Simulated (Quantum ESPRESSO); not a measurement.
# Band extrema and thermoelectric coefficients of SrZrO3, part 5 of 7

How do electrons and holes move in SrZrO3? Find the band edges, their curvature and the transport coefficients against doping.

Quantum ESPRESSO 7.5; DFT PBEsol, scalar-relativistic, plane waves, GBRV ultrasoft pseudopotentials.

So far, gap on the ground-state mesh (eV): step 2 (a first look on a coarse mesh) 3.23; step 3 (relaxing the structure) 3.26. The relaxed cell has a = 5.740, c = 4.169 Å (conventional setting).

### 6. Bands along a path

Eigenvalues along a path through the zone show the dispersion between the points of the mesh.

A path through the symmetry points, for the eye.

Contents of bands.in:

```
 &control
  verbosity = 'high'
    calculation='bands',
    prefix='x',
    outdir='./tmp',
    pseudo_dir='./pseudo',
 /
 &system
  nbnd = 56
    ibrav=0,
    nat=10,
    ntyp=3,
    ecutwfc=45.0,
    ecutrho=270.0,
    occupations='fixed',
 /
 &electrons
  diago_full_acc = .true.
  diago_thr_init = 1.0d-9
    conv_thr=1.0d-12,
    mixing_beta=0.7,
    electron_maxstep=100,
 /
ATOMIC_SPECIES
 Sr     87.6200  Sr.upf
 Zr     91.2240  Zr.upf
 O      15.9990  O.upf
CELL_PARAMETERS angstrom
     5.740226570    0.000000000    0.000000000
     0.000000000    5.740226570    0.000000000
     0.000000000    0.000000000    4.168854279
ATOMIC_POSITIONS crystal
 Sr     0.000000000   0.500000000   0.000000000
 Sr     0.500000000   0.000000000   0.000000000
 Zr     0.500000000   0.500000000   0.500000000
 Zr     0.000000000   0.000000000   0.500000000
 O      0.500000000   0.500000000   0.000000000
 O      0.000000000   0.000000000   0.000000000
 O      0.808613053   0.691386947   0.500000000
 O      0.191386947   0.308613053   0.500000000
 O      0.308613053   0.808613053   0.500000000
 O      0.691386947   0.191386947   0.500000000
K_POINTS crystal
 75
   0.000000000  0.000000000  0.000000000 1
   0.000000000  0.062500000  0.000000000 1
   0.000000000  0.125000000  0.000000000 1
   0.000000000  0.187500000  0.000000000 1
   0.000000000  0.250000000  0.000000000 1
   0.000000000  0.312500000  0.000000000 1
   0.000000000  0.375000000  0.000000000 1
   0.000000000  0.437500000  0.000000000 1
      [... 67 more points cut here ...]
```

Command:

```
$ OMP_NUM_THREADS=1 mpirun -n 4 pw.x -nk 4 -in bands.in > bands.out
```

What it wrote:

```text
[banner, memory and clock lines left out]
Program PWSCF v.7.5

     Atomic positions and unit cell read from directory:
     ./tmp/x.save/

     Message from routine setup:
     using ibrav=0 with symmetry is DISCOURAGED, use correct ibrav instead

     G-vector sticks info

     bravais-lattice index     =            0
     lattice parameter (alat)  =      10.8475  a.u.
     unit-cell volume          =     926.9822 (a.u.)^3
     number of atoms/cell      =           10
     number of atomic types    =            3
     number of electrons       =        80.00
     number of Kohn-Sham states=           56
     kinetic-energy cutoff     =      45.0000  Ry
     charge density cutoff     =     270.0000  Ry
     Exchange-correlation= SLA  PW   PSX  PSC
                           (   1   4  10   8   0   0   0)

     celldm(1)=  10.847456  celldm(2)=   0.000000  celldm(3)=   0.000000
     celldm(4)=   0.000000  celldm(5)=   0.000000  celldm(6)=   0.000000

     crystal axes: (cart. coord. in units of alat)
               a(1) = (   1.000000   0.000000   0.000000 )
               a(2) = (   0.000000   1.000000   0.000000 )
               a(3) = (   0.000000   0.000000   0.726253 )

     reciprocal axes: (cart. coord. in units 2 pi/alat)
               b(1) = (  1.000000  0.000000  0.000000 )
               b(2) = (  0.000000  1.000000  0.000000 )
               b(3) = (  0.000000  0.000000  1.376931 )

     PseudoPot. # 1 for Sr read from file:
     ./pseudo/Sr.upf
     Pseudo is Ultrasoft + core correction, Zval = 10.0
     Using radial grid of  883 points,  6 beta functions with:
                l(1) =   0
                l(2) =   0
                l(3) =   1
                l(4) =   1
                l(5) =   2
                l(6) =   2
     Q(r) pseudized with  6 coefficients,  rinner =    1.400   1.400   1.400
                                                       1.400   1.400

     PseudoPot. # 2 for Zr read from file:
     ./pseudo/Zr.upf
     Pseudo is Ultrasoft + core correction, Zval = 12.0
     Using radial grid of  887 points,  6 beta functions with:
                l(1) =   0
                l(2) =   0
                l(3) =   1
                l(4) =   1
                l(5) =   2
                l(6) =   2
     Q(r) pseudized with  6 coefficients,  rinner =    1.200   1.200   1.200
                                                       1.200   1.200

     PseudoPot. # 3 for O  read from file:
     ./pseudo/O.upf
     Pseudo is Ultrasoft + core correction, Zval =  6.0
     Using radial grid of  737 points,  5 beta functions with:
                l(1) =   0
                l(2) =   0
                l(3) =   1
                l(4) =   1
                l(5) =   2
     Q(r) pseudized with  8 coefficients,  rinner =    0.900   0.900   0.900
                                                       0.900   0.900

     atomic species   valence    mass     pseudopotential
     Sr               10.00    87.62000     Sr( 1.00)
     Zr               12.00    91.22400     Zr( 1.00)
     O                 6.00    15.99900     O ( 1.00)

     16 Sym. Ops., with inversion, found ( 8 have fractional translation)

   Cartesian axes

     site n.     atom                  positions (alat units)
         1        Sr     tau(   1) = (   0.0000000   0.5000000   0.0000000  )
         2        Sr     tau(   2) = (   0.5000000   0.0000000   0.0000000  )
         3        Zr     tau(   3) = (   0.5000000   0.5000000   0.3631263  )
         4        Zr     tau(   4) = (   0.0000000   0.0000000   0.3631263  )
         5        O      tau(   5) = (   0.5000000   0.5000000   0.0000000  )
         6        O      tau(   6) = (   0.0000000   0.0000000   0.0000000  )
         7        O      tau(   7) = (   0.8086131   0.6913869   0.3631263  )
         8        O      tau(   8) = (   0.1913869   0.3086131   0.3631263  )
         9        O      tau(   9) = (   0.3086131   0.8086131   0.3631263  )
        10        O      tau(  10) = (   0.6913869   0.1913869   0.3631263  )

   Crystallographic axes

     site n.     atom                  positions (cryst. coord.)
         1        Sr     tau(   1) = (  0.0000000  0.5000000  0.0000000  )
         2        Sr     tau(   2) = (  0.5000000  0.0000000  0.0000000  )
         3        Zr     tau(   3) = (  0.5000000  0.5000000  0.5000000  )
         4        Zr     tau(   4) = (  0.0000000  0.0000000  0.5000000  )
         5        O      tau(   5) = (  0.5000000  0.5000000  0.0000000  )
         6        O      tau(   6) = (  0.0000000  0.0000000  0.0000000  )
         7        O      tau(   7) = (  0.8086131  0.6913869  0.5000000  )
         8        O      tau(   8) = (  0.1913869  0.3086131  0.5000000  )
         9        O      tau(   9) = (  0.3086131  0.8086131  0.5000000  )
        10        O      tau(  10) = (  0.6913869  0.1913869  0.5000000  )

     number of k points=    75
                       cart. coord. in units 2pi/alat
        k(    1) = (   0.0000000   0.0000000   0.0000000), wk =   0.0266667
        k(    2) = (   0.0000000   0.0625000   0.0000000), wk =   0.0266667
        k(    3) = (   0.0000000   0.1250000   0.0000000), wk =   0.0266667
        k(    4) = (   0.0000000   0.1875000   0.0000000), wk =   0.0266667
        k(    5) = (   0.0000000   0.2500000   0.0000000), wk =   0.0266667
        k(    6) = (   0.0000000   0.3125000   0.0000000), wk =   0.0266667
        [...]

                       cryst. coord.
        k(    1) = (   0.0000000   0.0000000   0.0000000), wk =   0.0266667
        k(    2) = (   0.0000000   0.0625000   0.0000000), wk =   0.0266667
        k(    3) = (   0.0000000   0.1250000   0.0000000), wk =   0.0266667
        k(    4) = (   0.0000000   0.1875000   0.0000000), wk =   0.0266667
        k(    5) = (   0.0000000   0.2500000   0.0000000), wk =   0.0266667
        k(    6) = (   0.0000000   0.3125000   0.0000000), wk =   0.0266667
        [...]

     Dense  grid:    69441 G-vectors     FFT dimensions: (  60,  60,  45)

     Smooth grid:    37805 G-vectors     FFT dimensions: (  48,  48,  36)

     Dynamical RAM for                 wfc:       4.04 MB

     Dynamical RAM for     wfc (w. buffer):       4.04 MB

     Dynamical RAM for           str. fact:       3.18 MB

     Dynamical RAM for           local pot:       0.00 MB

     Dynamical RAM for          nlocal pot:      10.81 MB

     Dynamical RAM for                qrad:       3.96 MB

     Dynamical RAM for          rho,v,vnew:       6.89 MB

     Dynamical RAM for           G-vectors:       4.26 MB

     Dynamical RAM for          h,s,v(r/c):       0.57 MB

     Dynamical RAM for          <psi|beta>:       0.13 MB

     Dynamical RAM for                 psi:       8.07 MB

     Dynamical RAM for                hpsi:       8.07 MB

     Dynamical RAM for                spsi:       8.07 MB

     Dynamical RAM for      wfcinit/wfcrot:       8.15 MB

     Dynamical RAM for           addusdens:      51.65 MB

     Check: negative core charge=   -0.000003

     The potential is recalculated from file :
     ./tmp/x.save/charge-density

     negative rho (up, down):  2.643E-01 0.000E+00
     Starting wfcs are   76 randomized atomic wfcs

     Band Structure Calculation
     Davidson diagonalization with overlap

     Computing kpt #:     1  of    19 on this pool

     Computing kpt #:     2  of    19 on this pool

     Computing kpt #:     3  of    19 on this pool

     Computing kpt #:     4  of    19 on this pool

     Computing kpt #:     5  of    19 on this pool

     Computing kpt #:     6  of    19 on this pool

     Computing kpt #:     7  of    19 on this pool

     Computing kpt #:     8  of    19 on this pool

     Computing kpt #:     9  of    19 on this pool

     Computing kpt #:    10  of    19 on this pool

     Computing kpt #:    11  of    19 on this pool

     Computing kpt #:    12  of    19 on this pool

     Computing kpt #:    13  of    19 on this pool

     Computing kpt #:    14  of    19 on this pool

     Computing kpt #:    15  of    19 on this pool

     Computing kpt #:    16  of    19 on this pool

     Computing kpt #:    17  of    19 on this pool

     Computing kpt #:    18  of    19 on this pool

     Computing kpt #:    19  of    19 on this pool

     ethr =  1.00E-09,  avg # of iterations = 34.4

     End of band structure calculation

          k = 0.0000 0.0000 0.0000 (  4789 PWs)   bands (ev):

   -37.4743 -37.4651 -23.2526 -23.2285 -15.9661 -15.9661 -15.7257 -15.7075
   -15.6823 -15.6823  -7.1362  -6.9146  -6.7721  -6.7119  -6.2845  -6.2845
    -5.3929  -5.3929  -5.2562  -5.2000  -4.5915  -4.5915   5.2367   5.5411
     5.8541   6.7827   6.7827   7.5383   7.5383   7.6251   7.9241   7.9241
     8.4514   8.4760   8.5175   8.5175   8.5794   8.9938   9.1186   9.1186
    12.5171  12.5171  13.1438  14.1248  14.3491  14.9687  14.9687  15.2818
    16.0354  16.3452  17.2407  17.6346  17.8787  18.1933  18.1933  18.2980

          k = 0.0000 0.0625 0.0000 (  4777 PWs)   bands (ev):

   -37.4742 -37.4652 -23.2524 -23.2288 -15.9635 -15.9634 -15.7255 -15.7077
   -15.6851 -15.6851  -7.1378  -6.9256  -6.7678  -6.7077  -6.2846  -6.2772
    -5.3904  -5.3870  -5.2558  -5.2007  -4.5971  -4.5970   5.2575   5.5645
     5.8741   6.7904   6.7922   7.5150   7.5290   7.6213   7.9145   7.9149
     8.4000   8.4298   8.4788   8.5114   8.6785   8.9858   9.0685   9.0941
    12.5422  12.5465  13.1858  14.1708  14.3764  14.9476  14.9544  15.2997
    16.0628  16.3597  17.2460  17.6281  17.8903  18.1523  18.1706  18.2911

          k = 0.0000 0.1250 0.0000 (  4753 PWs)   bands (ev):

   -37.4739 -37.4654 -23.2517 -23.2295 -15.9558 -15.9555 -15.7250 -15.7082
   -15.6936 -15.6933  -7.1432  -6.9564  -6.7536  -6.6938  -6.2856  -6.2597
[...]
k = 0.0000 0.1875 0.0000 (  4753 PWs)   bands (ev):

[...]
16.2619  16.4525  17.2930  17.6047  17.8856  17.9627  18.0092  18.2307

     [... levels at further points cut ...]
          k = 0.5000 0.5000 0.6885 (  4712 PWs)   bands (ev):

   -37.4664 -37.4664 -23.2289 -23.2289 -15.9905 -15.9905 -15.9718 -15.9718
   -15.6649 -15.6649  -6.7648  -6.7648  -6.5535  -6.5535  -6.2961  -6.2961
    -5.2662  -5.2662  -4.8612  -4.8612  -4.3233  -4.3233   5.2404   5.2404
     5.4363   5.4363   5.5185   5.5185   6.8679   6.8679   7.4077   7.4077
     7.9845   7.9845   8.1301   8.1301   8.6109   8.6109   9.0456   9.0456
    14.7423  14.7423  15.1329  15.1329  15.8314  15.8314  16.5181  16.5181
    17.0511  17.0511  18.6929  18.6929  18.6999  18.6999  18.8989  18.8989

     XML data file, pseudopotentials, collected wavefunctions
```

The job ended after 74 s (4 MPI ranks of Arm Neoverse V1, shared host; peak memory 0.11 GiB; 4.9 min of CPU time).

The electronic bands at the labelled points (eV, zero at the Fermi or highest occupied level of the dense run; v1 is the highest filled band, c1 the lowest empty one):

| point | v4 | v3 | v2 | v1 | c1 | c2 | c3 | c4 |
| --- | --- | --- | --- | --- | --- | --- | --- | --- |
| Γ | -0.68 | -0.26 | -0.14 | -0.14 | 3.26 | 3.26 | 3.88 | 4.87 |
| halfway | -0.73 | -0.38 | -0.36 | -0.33 | 3.64 | 3.68 | 4.43 | 5.39 |
| X | -0.59 | -0.59 | -0.32 | -0.32 | 4.45 | 4.45 | 4.71 | 4.71 |
| halfway | -0.60 | -0.60 | -0.54 | -0.54 | 4.00 | 4.00 | 5.31 | 5.31 |
| M | -0.49 | -0.49 | -0.36 | -0.36 | 3.80 | 3.80 | 5.60 | 5.60 |
| halfway | -0.69 | -0.43 | -0.40 | -0.33 | 3.50 | 4.41 | 4.77 | 4.88 |
| Γ | -0.68 | -0.26 | -0.14 | -0.14 | 3.26 | 3.26 | 3.88 | 4.87 |
| halfway | -0.62 | -0.44 | -0.21 | -0.21 | 4.03 | 4.44 | 4.44 | 5.57 |
| Z | -0.28 | -0.25 | 0.00 | 0.00 | 4.19 | 5.82 | 5.82 | 5.84 |
| halfway | -0.51 | -0.20 | -0.20 | -0.09 | 4.65 | 5.84 | 5.85 | 6.06 |
| R | -0.41 | -0.41 | -0.36 | -0.36 | 5.43 | 5.43 | 6.09 | 6.09 |
| halfway | -0.72 | -0.72 | -0.25 | -0.25 | 5.47 | 5.47 | 5.96 | 5.96 |
| A | -0.65 | -0.65 | -0.21 | -0.21 | 5.48 | 5.48 | 5.88 | 5.88 |
| halfway | -0.55 | -0.47 | -0.42 | -0.09 | 4.97 | 5.84 | 5.85 | 6.04 |
| Z | -0.28 | -0.25 | 0.00 | 0.00 | 4.19 | 5.82 | 5.82 | 5.84 |
| jump to X | -0.59 | -0.59 | -0.32 | -0.32 | 4.45 | 4.45 | 4.71 | 4.71 |
| halfway | -0.71 | -0.71 | -0.29 | -0.29 | 5.04 | 5.04 | 5.33 | 5.33 |
| R | -0.41 | -0.41 | -0.36 | -0.36 | 5.43 | 5.43 | 6.09 | 6.09 |
| jump to M | -0.49 | -0.49 | -0.36 | -0.36 | 3.80 | 3.80 | 5.60 | 5.60 |
| halfway | -0.55 | -0.55 | -0.50 | -0.50 | 4.85 | 4.85 | 5.55 | 5.55 |
| A | -0.65 | -0.65 | -0.21 | -0.21 | 5.48 | 5.48 | 5.88 | 5.88 |

On this path the gap is indirect, 3.26 eV, with the valence top at Z and the conduction bottom at Γ. The least direct gap is 3.40 eV.

(Part 5 of 7 ends here.)

[Launcher and loader lines and one remark on files are left out of these logs.]

[Logs are printed without paths, hosts, clocks, repeated set-up lines and the standing remarks that a program may print on its own settings, such as how far it seeks lower states.]

[Hosts, paths, dates, database ids (printed as entryN), source tags and the programs' standing remarks are cut or masked in the printed files.]
